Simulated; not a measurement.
# Charge state +1 of Na_Al in Al2O3 (R-3c), part 2 of 2

Aim: the structure, spin and electronic states of Na_Al in Al2O3 (R-3c) with charge +1. The model is a cell of 80 host atoms with 1 Al taken out and 1 Na put in.

Plane-wave PAW DFT, PBEsol; relaxation and single points of a defect supercell at fixed charge in a uniform background.

So far: The structure; Relaxation, PBEsol.

## Step 3: Single point

Level of this step: plane-wave PAW DFT, PBEsol; single point of a charged defect supercell on the structure relaxed with PBEsol; PAW set soft_1.

Defect states can disperse in a cell of this size, so the energy is taken again at a 2×2×2 shifted mesh, on the relaxed structure. This run also reports how far each state near the gap is spread, and the spin density at the nuclei.

The sampling is now a 2×2×2 shifted mesh.

qp1_M3.point/input.yaml reads:

```yaml
crystal:
  checkpoint: "../qp1_M3.relax.run"
  host: checkpoint
total_charge: 1
basis:
  ecutwfc: 420
  xc_grid: 2
hamiltonian:
  xc: pbesol
  pseudopotentials: { kind: paw, paw: { folder: soft_1 }, xc_functional: pbe }
kpoints:
  mp_grid: { grid: [2, 2, 2], shift: [0.5, 0.5, 0.5] }
magnetization:
  spin_polarized: true
  initial_magnetization: 3
  spin_locking: { lock_magnetization: hard }
scf:
  occupations: { method: fermi_dirac, width: 0.01 }
  max_iter: 60
output:
  forces: true
  eigenvalues: true
  charged_corrections:
    epsilon: [3.29, 3.29, 3.26]
    static_epsilon: [9.66, 9.66, 11.75]
    defect_position: [0.426023, 0.426023, 0.426023]
  eigenstates: { localisation: true }
  populations: true
  efg: {}
  band_densities: [{ bands: [v1, v1] }, { bands: [c1, c1] }]
  write_density: true
  write_potential: true
  volumetric_format: npy
checkpoint:
  read: "../qp1_M3.relax.run"
  write: "../qp1_M3.point.run"
  compress: false
  write_wavefunctions: false
  write_every: 100000
```

Launch:

```
$ dft run input.yaml --threads 4 --pin off --max-ram 7536MiB --backend cpu --events-out ev --progress --plain --runs-dir out
```

Numbers of over 12 decimals in the logs are rounded to 6 here.

What it wrote:

```text
[...]
crystal.checkpoint: the structure is that of <dir>, a `relax` run, at its step 9: its result, under pbesol at a charge of 1 e; 80 atoms read, 0 with a starting moment; crystal.structure_sha256 for this input is
[...]
Crystal: 80 atoms, lattice volume = 684.717 Å³
Basis set: ecut = 420 eV, 13355 PW (Γ), exchange–correlation on 144×144×144 points (8 copies of the dense FFT grid, shifted against one another)
Bands: 276, of which v1, the nominal top of the filled ones, is band 195 counted from 1 (194 counted from 0)
Symmetry: 1 space group operations
[...]
k-points: 4 of 8 (time reversal used)
[...]
Stability of the state it starts from, as read at its close in the collinear treatment: not read negative (Ritz values of 1 − χ₀K, real part plus size of imaginary part, from 1.0 to 1.3, by its mixing steps under no symmetry); [...]
Starting moments: Σ|m| = 3 μB on 80 of 80 sites; this step starts from the density that it was given
[...]
iter 1 solved again at ethr=5.32e-5 eV; its pass at ethr=3.10e-3 eV (dr2=2.07e-1 eV) is discarded
SCF iter   1: F=—  HF=-44781.181989 eV  |F-HF|=—  |Δ(HF+E_count)|=         —  Δρ=4.58e-3 (↑2.23e-4 ↓4.58e-3)  dr2=2.06e-1  dr2_m=3.28e-2  M=3.000 μB ∫|m|=3.204 μB  β_m=0.30  ethr=5.32e-5  ⟨swp⟩=7.8  Hψ=14977  notcnv=0
[...]
spin=Collinear: Kerker preconditioning applied to the charge; magnetization (m = ρ↑ − ρ↓) channel mixes plain (no charge-response kernel on spin).
SCF iter   2: F=—  HF=-44781.173753 eV  |F-HF|=—  |Δ(HF+E_count)|=   8.24e-3  Δρ=2.14e-3 (↑5.93e-4 ↓2.14e-3)  dr2=3.59e-2  dr2_m=5.53e-3  M=3.000 μB ∫|m|=3.201 μB  β_m=0.27  ethr=5.29e-5  ⟨swp⟩=2.0  Hψ=2785  notcnv=0  defer=73
[...]
SCF iter  17: F=-44781.171200 eV  HF=-44781.171200 eV  |F-HF|=9.82e-10  |Δ(HF+E_count)|=  1.24e-10  Δρ=4.08e-7 (↑1.35e-7 ↓4.08e-7)  dr2=1.65e-9  dr2_m=2.84e-10  M=3.000 μB ∫|m|=3.198 μB  ethr=6.44e-12  ⟨swp⟩=6.0  Hψ=8656  notcnv=0
SCF 1 converged in 17 iterations: F = -44781.171200 eV  dr2 = 1.65e-9
[...]
SCF converged after 17 iterations
[...]
Magnetization: 3.0000 μB (196.0000 up, 193.0000 down)
Absolute magnetization: 3.1992 μB (∫|ρ↑−ρ↓|, with the PAW one-centre terms)
[...]
Per-site moments (μB) at R_I (Å): [(-0.00137998, 0.779088), (0.010795, 0.853836), (-0.000166019, 0.766231), [... 77 left out ...]
Free energy (F): -44781.171200 eV
[...]
Internal energy: -44781.162365 eV  (E = F + TS)
E sigma→0 (E₀):  -44781.166782 eV
Entropy (-TS):   -0.008836 eV (-0.110 meV/atom)
Fermi energy:    7.483553 (↑ 10.603624, ↓ 7.483553) eV
[...]
--- Forces (eV/Å), atoms counted from 1 ---
  atom   1  Al     0.00104485    -0.00063883    -0.07812355
  atom   2  Na     0.00116364     0.00014524     0.12288534
  [... 15 atoms left out ...]
  atom  18  O      0.02834288     0.05214681    -0.04135375
  [... 1 atom left out ...]
  atom  20  O     -0.05159331     0.03522849     0.00697970
  [... 4 atoms left out ...]
  atom  25  O      0.03114346    -0.05087617    -0.04120589
  atom  26  O      0.05532782     0.02616442     0.00771507
  [... 6 atoms left out ...]
  atom  33  Al     0.00584766    -0.06470070     0.06036401
  [... 13 atoms left out ...]
  atom  47  O     -0.06050265    -0.00131474    -0.04121683
  [... 1 atom left out ...]
  atom  49  O     -0.00682762    -0.06267284     0.00857506
  [... 13 atoms left out ...]
  atom  63  Al    -0.05825232     0.02529977     0.06044885
  [... 17 atoms left out ...]
  max |Σ_I F_I| component: 1.08e-5 eV/Å
--- PAW observables at the nuclei: V_zz in 10²¹ V/m², potentials from the cell's mean, atoms counted from 1 ---
  atom   1  Al V_zz =    +0.441651   η = 0.0033   by run symmetry: allowed
            electrostatic potential = -1231.612644 V   contact ρ = 10081.470762 e/Å³   contact ρ_s (e/Å³): all electrons -0.081000, valence -0.082657
  atom   2  Na V_zz =    +1.231853   η = 0.0006   by run symmetry: allowed
[...]
atom  18  O  V_zz =    +1.535316   η = 0.8373   by run symmetry: allowed
[...]
atom  20  O  V_zz =    +5.360908   η = 0.6650   by run symmetry: allowed
[...]
atom  25  O  V_zz =    +1.542671   η = 0.8226   by run symmetry: allowed
[...]
atom  26  O  V_zz =    +5.369511   η = 0.6645   by run symmetry: allowed
[...]
atom  33  Al V_zz =    +0.593451   η = 0.6320   by run symmetry: allowed
[...]
atom  47  O  V_zz =    +1.536575   η = 0.8336   by run symmetry: allowed
[...]
atom  49  O  V_zz =    +5.371331   η = 0.6641   by run symmetry: allowed
[...]
atom  63  Al V_zz =    +0.592216   η = 0.6366   by run symmetry: allowed
[...]
F Makov-Payne    = n/a  (the rows are of the electrons' constant alone; dft place-levels tells what screens the charge)
[...]
--- Band table (eV; the first three rows and the last of 8) ---
[...]
[... further k-points left out ...]
--- Löwdin populations: 80 sites ---
  site symbol       q [e]    m [muB]
     0     Al      1.7659    -0.0106
     1     Na      8.1534    -0.0020
  [... 15 atoms left out ...]
    17      O      6.7327     0.2036
  [... 1 atom left out ...]
    19      O      6.6903     0.3436
  [... 4 atoms left out ...]
    24      O      6.7331     0.2028
    25      O      6.6901     0.3440
  [... 6 atoms left out ...]
    32     Al      1.7503    -0.0118
  [... 13 atoms left out ...]
    46      O      6.7328     0.2034
  [... 1 atom left out ...]
    48      O      6.6901     0.3440
  [... 13 atoms left out ...]
    62     Al      1.7503    -0.0119
  [... 17 atoms left out ...]
  spilling = 0.007580 (of n_electrons = 389.000000)
--- Band densities, each state counted as filled ---
  window                                       electrons  max residual (eV)  cut levels
  bands: [v1, v1]                    1.000000 + 1.000000             1.0e-5           0
  bands: [c1, c1]                    1.000000 + 1.000000             8.8e-6           0
```

The job ended after 3.2 min (4 threads of Arm Neoverse V2, shared host; peak memory 4 GiB).

Reading the cycles: dr2 is the Hartree energy of the density residual (eV), the measure of convergence; HF is the Harris–Foulkes estimate of the energy, which meets the free energy F at convergence.

Under PBEsol at a 2×2×2 shifted mesh the largest force component on this structure is 0.12 eV/Å, so it isn't at rest in these settings.

From eigenstates.tsv, first k-point; energies on the run's zero. The participation number counts the atoms that a state is spread over, of 80; bands count from 0.

```
spin  band  energy (eV)  occupation  participation  largest share on  share
down   186        7.160        1.00           38.3               O46   0.05
down   187        7.186        1.00           34.7               O58   0.06
down   188        7.231        1.00           41.8                O9   0.05
down   189        7.239        1.00           28.7               O49   0.08
down   190        7.287        1.00           35.4                O6   0.06
down   191        7.467        0.84           13.7               O25   0.14
down   192        7.497        0.21           14.4               O25   0.14
down   193        7.521        0.02           16.5               O18   0.12
down   194        7.723        0.00           11.0               O20   0.15
down   195        7.727        0.00           11.9               O49   0.14
down   196       13.894        0.00           78.3               O38   0.02
  up   190        7.122        1.00           40.3               O39   0.05
  up   191        7.205        1.00           30.6               O40   0.06
  up   192        7.208        1.00           24.5               O25   0.09
  up   193        7.217        1.00           41.4               O25   0.05
  up   194        7.340        1.00           44.1               O18   0.04
  up   195        7.341        1.00           41.1               O25   0.05
  up   196       13.860        0.00           78.5               O38   0.02
  up   197       15.323        0.00           78.1               O38   0.02
  up   198       16.355        0.00           68.2              Al72   0.02
  up   199       16.539        0.00           61.0               O16   0.03
  up   200       16.566        0.00           66.4              Al54   0.03
```

Löwdin populations of the atoms near the centre, and their excess over far atoms of the same element, which can also hold differences between inequivalent host sites (the log counts sites from 0):

```csv
atom,distance from the centre (Å),electrons,excess
Na2,0.19,8.153,-
O47,2.10,6.733,-0.029
O25,2.10,6.733,-0.029
O18,2.10,6.733,-0.029
O26,2.14,6.690,-0.072
O49,2.14,6.690,-0.072
O20,2.14,6.690,-0.072
Al1,2.57,1.766,0.030
```

The largest moments in the atoms' spheres: O49 0.28, O26 0.28, O20 0.28, O80 0.17, O79 0.17, O76 0.17 μB.

Isotropic hyperfine couplings from the contact spin densities (Fermi contact term with core polarisation, no dipolar part), the largest:

```
atom  isotope  distance from the centre (Å)  contact spin density (e/Å³)  A (MHz)
Al71     27Al                          5.78                       -0.136     -7.8
Al53     27Al                          2.80                       -0.100     -5.8
Al63     27Al                          2.80                       -0.100     -5.8
Al33     27Al                          2.80                       -0.100     -5.8
Al54     27Al                          3.54                      -0.0875     -5.0
Al64     27Al                          3.53                      -0.0875     -5.0
Al34     27Al                          3.54                      -0.0874     -5.0
 Al1     27Al                          2.57                      -0.0810     -4.7
Al41     27Al                          3.28                      -0.0705     -4.1
Al21     27Al                          3.28                      -0.0705     -4.1
```

Spin density in the ac plane at fractional y = 0.426, through the centre, with atoms of Na and O and Al within 0.45 Å of it.

Ten even steps from '_' (0.00 e/Å³) to '@' (0.17 e/Å³), each cell a mean:
```
__________________________________________________________
__________________________________________________________
__________________________________________________________
__________________________________________________________
__________________________________________________________
__________::::____________________________________________
__________::++--__________....__________________________..
____________::::==--________..____________________________
______________..@@@@--____________________________________
________________::++--..__________________________________
____________________..____________________________________
__________________________________________________________
__________________________________________________________
________________________....______________________________
__________________________________________________________
__________________________________________________________
__________________________________________________________
____________________________....__________________________
__________________________..::--..________________________
__________________________..++--..________________________
__________________..________::==..__________....__________
______________________________....________________________
__________________________________________________________
__________________________________________________________
```
Columns run along a (10.3 Å), rows up along c (10.3 Å). Atoms in or near the plane, at fractional coordinates: Na at (0.43, 0.43), O at (0.03, 0.22), O at (0.28, 0.13), Al at (0.42, 0.93), O at (0.03, 0.72), O at (0.25, 0.66), Al at (0.93, 0.43), O at (0.53, 0.21), O at (0.78, 0.13), Al at (0.92, 0.93), O at (0.52, 0.72), O at (0.78, 0.62).

Valence density in the ac plane at fractional y = 0.426, through the centre, with atoms of Na and O and Al within 0.45 Å of it. It is the smooth field of the valence electrons, not physical close to the nuclei.

Ten steps, logarithmic in the rise over the least value, from '0' (0 e/Å³) to '9' (17 e/Å³), each cell a mean:
```
11000122210000110001222110001
11100123321000111101233210000
11110123321100011101133321000
11000112221111111000122221111
21001111111122210000111111223
43101233211234432000122111245
65311355421135664201234321246
66421256642113565311256542124
34421135653101344311246753112
12211012332100012210124554200
00000000111100000000011333210
00000110012441000001111112110
11001121103897300001222110000
11111233212799720001233210000
11111123321268630000233321000
11000112221012310000122221111
21000011111111110000011111223
43100122111123421000122111245
65310134421134653101234321246
66421135653113665311256642124
34421125664211355321246753112
11211013455310122211124554200
00000001233210000110011333210
00000111111110000001111112110
```
Columns run along a (10.3 Å), rows up along c (10.3 Å). Atoms in or near the plane, at fractional coordinates: Na at (0.43, 0.43), O at (0.03, 0.22), O at (0.28, 0.13), Al at (0.42, 0.93), O at (0.03, 0.72), O at (0.25, 0.66), Al at (0.93, 0.43), O at (0.53, 0.21), O at (0.78, 0.13), Al at (0.92, 0.93), O at (0.52, 0.72), O at (0.78, 0.62).

Electrostatic potential energy in the ac plane at fractional y = 0.426, through the centre, with atoms of Na and O and Al within 0.45 Å of it. With pseudopotentials it is smooth inside the atoms' cores, unlike the true potential.

Values in eV, 13 rows by 16 columns, each cell a mean:
```
  6  13  13  11   9  -2   8   2   6  13  13  11   9  -2   8   2
 -2  11  11   7   5   6   0   1  -2  10  11   7   5   6   0   2
  5  11  12   6  -3   2   8   2   5  10  12   5  -4   2   8   2
-16   7  12  -3 -10   3   9 -11 -16   8  12   8  -3   2   8  -9
 -4   3   9   5 -16  -1  12  10  -6   2   9   8 -20 -12  11  11
 13  12  10  11  11   9  10  12  13  11  10  10   6  -4   7  12
 11  13  13  12  12   4 -18  -6  11  13  13  11   9  -3   0   1
  0  12  12   9   9   9 -13 -25  -2  12  12   9   7   2   4   8
 -1  10  11   5  -2   5  10   3   6  11  11   6   0   5   4  -2
 -2  11  12   9  -1  -2   8   3   5  12  12   9  -1  -1   8  -4
-19   1  11   7 -16  -1  10   0 -21   1  11   6 -16  -1  10   2
 11   9   8  10  -6 -14  10  13   8   6   8  10  -7 -14  10  13
 13  13  12  11   9   0   0   8  13  13  11  11   9   0   0   8
```
Columns run along a (10.3 Å; values clipped at the 3rd and 97th percentile), rows up along c (10.3 Å). Atoms in or near the plane, at fractional coordinates: Na at (0.43, 0.43), O at (0.03, 0.22), O at (0.28, 0.13), Al at (0.42, 0.93), O at (0.03, 0.72), O at (0.25, 0.66), Al at (0.93, 0.43), O at (0.53, 0.21), O at (0.78, 0.13), Al at (0.92, 0.93), O at (0.52, 0.72), O at (0.78, 0.62).

From the caveats of place-levels on the PBEsol run of this state at a 2×2×2 shifted mesh, each cut to its opening words:

- charge +1 (3 μB): it parts from the run at its places by a charge that spreads by about 2.1 Å along one vector (1.4 Å or more is wide), by its potential at epsilon [3.29, 3.29, [...]
- charge +1 (3 μB): a band-filling correction moves a carrier to the host's band edge, which changes its energy by -0.020 eV
- charge +1 (3 μB): its displacements don't fall off away from the defect: farther atoms stand 0.019 Å off the host's places

## Step 4: Summary of results

* charge: +1
* total moment: 3.00 μB, locked in the input
* energy gained in the first finished relaxation of this state as set up: 4.46 eV, from the randomly displaced start
* largest displacement from the ideal sites: 0.29 Å
* neighbours of Na2: O 2.07, O 2.07, O 2.07, O 2.24, O 2.24, O 2.24 Å
* move of Na2 off its site: 0.19 Å
* states at the filling edge: filled in part
* largest moment in an atom's sphere: 0.28 μB on O49; 2 others come within a tenth of that

**Reading.** At charge +1 the cell relaxes by 4.46 eV from its start (a figure that depends in part on that start) in its first finished relaxation; after the last one (PBEsol) atoms stand up to 0.29 Å from the ideal sites. place-levels (PBEsol) holds charge +1 at 3 μB (lowest) and 1 μB (0.05 eV over the lowest), and puts (+1/0) at 0.00 eV (with band filling) above the valence top, with a gap of 6.04 eV. The energy fell by 4.460 eV from the randomly displaced start; against the sites as typed, O49 ends farthest off, by 0.29 Å. Against a neutral run at the same places, place-levels reads the difference in charge as wide (2.09 Å where it is widest against the cell, wide from 1.36 Å); the carrier so read can be that of either run. Under PBEsol at a 2×2×2 shifted mesh, some levels at the filling edge are filled in part, under a smearing of 0.01 eV. Under PBEsol at a 2×2×2 shifted mesh, the place-levels run that reads this state adds a band-filling term of -0.02 eV, which it does where it finds carriers beyond a band edge of the host. Under PBEsol the spin or a carrier reads as spread out; as far as it is, those hyperfine couplings shrink as the cell grows and aren't those of a centre alone. Limits: PBEsol makes the gap too small and tends to spread out bound carriers; force components of up to 0.12 eV/Å remain in a run at the final settings.

[Logs are printed without paths, hosts, clocks, repeated set-up lines and the standing remarks that a program may print on its own settings, such as how far it seeks lower states.]

[Hosts, paths, dates, database ids (printed as entryN), source tags and the programs' standing remarks are cut or masked in the printed files.]

[A defect's name tells the site on which it was built; relaxed atoms can leave that site.]

[For some hosts the program warned that the k-mesh of the response run may be too coarse for force constants and the static dielectric constant; such warnings are not shown here.]
